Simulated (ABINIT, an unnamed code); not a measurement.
# RbBr (Fm-3m): G0W0 on several meshes in ABINIT, part 2 of 2

How does the mesh move the gap of RbBr (Fm-3m)?

ABINIT 10.8.3.22 (patched build); PBE and many-body steps on it, plane waves. Known limits of the many-body steps: not at the basis limit; no spin-orbit coupling; coarse k mesh.

So far. Step 4 (4×4×4): The gap on the mesh goes from 4.36 eV to 6.55 eV, a correction of +2.18 eV. Step 5 (Empty states on the mesh, 2×2×2 mesh, 67 bands): On this mesh the gap is 4.364 eV.

The database entry behind the starting cell differs from later determinations by our own check (about 0.5 % short), so it need not match the best structure at ambient conditions.

## Step 6: Screening, 2×2×2 mesh, 61 bands, screening to 114.3 eV

This step: RPA screening on PBE, plane waves, norm-conserving pseudopotentials.

File run.abi:

```
acell 3*1.0 Angstrom
rprim 
  0.000000000000 3.427000000000 3.427000000000
  3.427000000000 0.000000000000 3.427000000000
  3.427000000000 3.427000000000 -0.000000000000
ntypat 2
znucl 37 35
natom 2
typat 1 2
xred 
  0.000000000000 0.000000000000 0.000000000000
  0.500000000000 0.500000000000 0.500000000000
pp_dirpath "pseudos"
pseudos "Rb.upf, Br.upf"
ecut 19
ngkpt 2 2 2
nshiftk 1
shiftk 0 0 0
kptopt 1
chksymbreak 0
istwfk *1
occopt 1
irdwfk 1
optdriver 3
nband 61
ecuteps 4.2
inclvkb 2
awtr 1
symchi 1
indata_prefix "in"
outdata_prefix "out"
tmpdata_prefix "tmp"
```

Started as:

```
abinit run.abi > log
```

Numbers of over 12 decimals in the logs are rounded to 6 here.

The program printed:

```text
.Version 10.8.3.22 of ABINIT. v10.8.2 released Aug 2026.

 Symmetries : space group Fm -3 m (#225); Bravais cF (face-center cubic)
[... echo of the input left out ...]
== DATASET  1 ==================================================================
-   mpi_nproc: 1, omp_nthreads: -1 (-1 if OMP is not activated)

--- !DatasetInfo
iteration_state: {dtset: 1, }
dimensions: {natom: 2, nkpt: 3, mband: 61, nsppol: 1, nspinor: 1, nspden: 1, mpw: 2164, }
cutoff_energies: {ecut:  19.0, pawecutdg:  -1.0, }
electrons: {nelect:   1.60000000E+01, charge:   0.00000000E+00, occopt:   1.00000000E+00, tsmear:   1.00000000E-02, }

 SCREENING: Calculation of the susceptibility and dielectric matrices

 Based on a program developped by R.W. Godby, V. Olevano, G. Onida, and L. Reining.
 Incorporated in ABINIT by V. Olevano, G.-M. Rignanese, and M. Torrent.
.Using double precision arithmetic ; gwpc =  8

[... cell and pseudopotentials left out ...]
--------------------------------------------------------------------------------

 ==== K-mesh for the wavefunctions ====
 Number of points in the irreducible wedge :     3
[... list of points left out ...]
 Together with 48 symmetry operations and time-reversal symmetry
 yields     8 points in the full Brillouin Zone.

 ==== Q-mesh for the screening function ====
 Number of points in the irreducible wedge :     3
[... list of points left out ...]
 Together with 48 symmetry operations and time-reversal symmetry
 yields     8 points in the full Brillouin Zone.

 setmesh: FFT mesh size selected  =    27x   27x   27
          total number of points  =        19683

 vcoul_init : cutoff-mode = AUXILIARY_FUNCTION
 q-points for optical limit:   1
     1)      0.000010    0.000020    0.000030

- screening: taking advantage of time-reversal symmetry
- Maximum band index for partially occupied states nbvw = 8
- Remaining bands to be divided among processors   nbcw = 53
- Number of bands treated by each node ~53

 Number of electrons calculated from density =   16.0000; Expected =   16.0000
 average of density, n =  0.029454
 r_s =    2.0087
 omega_plasma =   16.5551 [eV]

 calculating chi0 at frequencies [eV] :
  1    0.000000E+00    0.000000E+00
  2    0.000000E+00    1.655507E+01

--------------------------------------------------------------------------------
  q-point number  1        q = ( 0.000000, 0.000000, 0.000000) [r.l.u.]
--------------------------------------------------------------------------------
[... chi0 elements left out ...]
 For q-point:  0.000010 0.000020 0.000030
  dielectric constant =   2.6336
  dielectric constant without local fields =   3.1406

  Average fulfillment of the sum rule on Im[epsilon] for q-point    1 :     69.77  [%]
[... wings left out ...]
  q-point number  2        q = ( 0.500000, 0.000000, 0.000000) [r.l.u.]
--------------------------------------------------------------------------------
[... chi0 elements left out ...]
  Average fulfillment of the sum rule on Im[epsilon] for q-point    2 :     79.97  [%]

 [... 1 further q-points ...]
```

This step gave:

```
ε∞ with local fields, on this mesh, along the program's q direction : 2.634
the same without local fields                                       : 3.141
plasma frequency                                                    : 16.56 eV
plane waves in the screening matrix                                 : 229
```

## Step 7: 2×2×2

This step: G0W0 on PBE, plane waves, norm-conserving pseudopotentials.

run.abi: that of step 6 with these lines changed.

```diff
@@ -23,8 +23,15 @@
 irdwfk 1
-optdriver 3
+optdriver 4
 nband 61
+gwcalctyp 0
+ecutsigx 19
+symsigma 1
+nkptgw 1
+kptgw 
+  0.0000000000 0.0000000000 0.0000000000
+bdgw 
+  6 12
 ecuteps 4.2
-inclvkb 2
-awtr 1
-symchi 1
+irdscr 1
+ppmodel 1
 indata_prefix "in"
```

Started as:

```
abinit run.abi > log
```

The program printed:

```text
.Version 10.8.3.22 of ABINIT. v10.8.2 released Aug 2026.

 Symmetries : space group Fm -3 m (#225); Bravais cF (face-center cubic)
[... echo of the input left out ...]
== DATASET  1 ==================================================================
-   mpi_nproc: 1, omp_nthreads: -1 (-1 if OMP is not activated)

--- !DatasetInfo
iteration_state: {dtset: 1, }
dimensions: {natom: 2, nkpt: 3, mband: 61, nsppol: 1, nspinor: 1, nspden: 1, mpw: 2164, }
cutoff_energies: {ecut:  19.0, pawecutdg:  -1.0, }
electrons: {nelect:   1.60000000E+01, charge:   0.00000000E+00, occopt:   1.00000000E+00, tsmear:   1.00000000E-02, }

 SIGMA: Calculation of the GW corrections

 Based on a program developped by R.W. Godby, V. Olevano, G. Onida, and L. Reining.
 Incorporated in ABINIT by V. Olevano, G.-M. Rignanese, and M. Torrent.
.Using double precision arithmetic ; gwpc =  8

[... cell and pseudopotentials left out ...]
--------------------------------------------------------------------------------

 ==== K-mesh for the wavefunctions ====
 Number of points in the irreducible wedge :     3
[... list of points left out ...]
 Together with 48 symmetry operations and time-reversal symmetry
 yields     8 points in the full Brillouin Zone.

 ==== Q-mesh for screening function ====
 Number of points in the irreducible wedge :     3
[... list of points left out ...]
 Together with 48 symmetry operations and time-reversal symmetry
 yields     8 points in the full Brillouin Zone.

 vcoul_init : cutoff-mode = AUXILIARY_FUNCTION
 q-points for optical limit:   1
     1)      0.000010    0.000020    0.000030
 setmesh: FFT mesh size selected  =    36x   36x   36
          total number of points  =        46656

 Number of electrons calculated from density =   16.0000; Expected =   16.0000
[...]
number of q-points in BZ                            8
 number of frequencies for dSigma/dE                 9
 frequency step for dSigma/dE [eV]                0.25
 number of omega for Sigma on real axis              0
 max omega for Sigma on real axis  [eV]           0.00
 zcut for avoiding poles [eV]                     0.10

 EPSILON^-1 parameters (SCR file):
 dimension of the eps^-1 matrix on file            229
 dimension of the eps^-1 matrix used               229
 number of plane-waves for wavefunctions          2109
 number of bands                                    61
 number of q-points in IBZ                           3
 number of frequencies                               2
 number of real frequencies                          1
 number of imag frequencies                          1

 matrix elements of self-energy operator (all in [eV])

 Perturbative Calculation

--- !SelfEnergy_ee
iteration_state: {dtset: 1, }
kpoint     : [   0.000,    0.000,    0.000, ]
spin       : 1
KS_gap     :    4.364
QP_gap     :    6.333
Delta_QP_KS:    1.970
data: !SigmaeeData |
     Band     E0 <VxcDFT>   SigX SigC(E0)      Z dSigC/dE  Sig(E)    E-E0       E
        6  -1.042 -12.681 -16.052   2.047   0.820  -0.220 -13.766  -1.086  -2.127
        7  -1.042 -12.681 -16.052   2.047   0.820  -0.220 -13.766  -1.086  -2.127
        8  -1.042 -12.681 -16.052   2.047   0.820  -0.220 -13.766  -1.086  -2.127
        9   3.322  -6.336  -2.648  -2.670   0.868  -0.152  -5.452   0.884   4.206
       10   6.243  -7.357  -3.160  -2.611   0.866  -0.155  -5.985   1.372   7.616
       11   6.243  -7.357  -3.160  -2.611   0.866  -0.155  -5.985   1.372   7.616
       12   6.243  -7.357  -3.160  -2.611   0.866  -0.155  -5.985   1.372   7.616

== END DATASET(S) ==============================================================
================================================================================

 -outvars: echo values of variables after computation  --------
           etotal      0.0000000000E+00
            nband          61
             nkpt           3
          spgroup         225
 [... the other variables as echoed above ...]

 Calculation completed.
```

Numbers from this step:

| Property | Result |
| --- | --- |
| G0W0 gap on the points computed | 6.333 eV |
| starting gap on the mesh | 4.364 eV |
| k of the valence top | 0, 0, 0 |
| k of the conduction bottom | 0, 0, 0 |
| Z at the valence top | 0.82 |
| Z at the conduction bottom | 0.868 |
| least direct G0W0 gap on the computed points | 6.333 eV |

Against G0W0 in ABINIT (4×4×4 mesh, 61 bands, screening to 114.3 eV, Godby-Needs plasmon pole), the gap moves by −0.214 eV.

## Step 8: The runs together

| run | mesh | bands | screening cutoff (eV) | DFT gap (eV) | gap on the mesh (eV) | direct (eV) | ε∞ used |
| --- | --- | --- | --- | --- | --- | --- | --- |
| 4×4×4 | 4×4×4 | 61 | 114.3 | 4.364 | 6.547 | 6.547 | 2.36 |
| 2×2×2 | 2×2×2 | 61 | 114.3 | 4.364 | 6.333 | 6.333 | 2.63 |

## Step 9: Summary of results

```json
{
 "4×4×4": "6.547 eV",
 "2×2×2": "6.333 eV",
 "known limits": "not at the basis limit; no spin-orbit coupling; coarse k mesh"
}
```

**Reading.** 2×2×2: −0.214 eV against 4×4×4. Bands and cutoff are finite, so the gap is not at the basis limit. The miss can reach some tenths of an eV and take either sign; the mesh is an error of its own. In the G0W0 runs levels were corrected at 1 k point alone, so a gap called «on the mesh» is the least over those, and an edge elsewhere would be missed. The many-body steps are scalar-relativistic: spin-orbit coupling is not in them.

[Paths, hosts, dates, memory and timing lines, banners, echoed tables and standing remarks are left out of the program output.]

[Logs are printed without paths, hosts, clocks, repeated set-up lines and the standing remarks that a program may print on its own settings, such as how far it seeks lower states.]

[Runs of the session that timed out or met a known fault of the program may be left out.]

[Hosts, paths, dates, database ids (printed as entryN), source tags and the programs' standing remarks are cut or masked in the printed files.]

[G0W0 gaps are taken among the corrected bands and points alone; a level outside them can change the order at an edge.]

[Where the unnamed code stands beside ABINIT at settings called matched, ABINIT's density can come from a denser mesh and the files from another edition; pairs whose starting gaps differed by over 0.03 eV were left out, so agreement reads better than it is.]
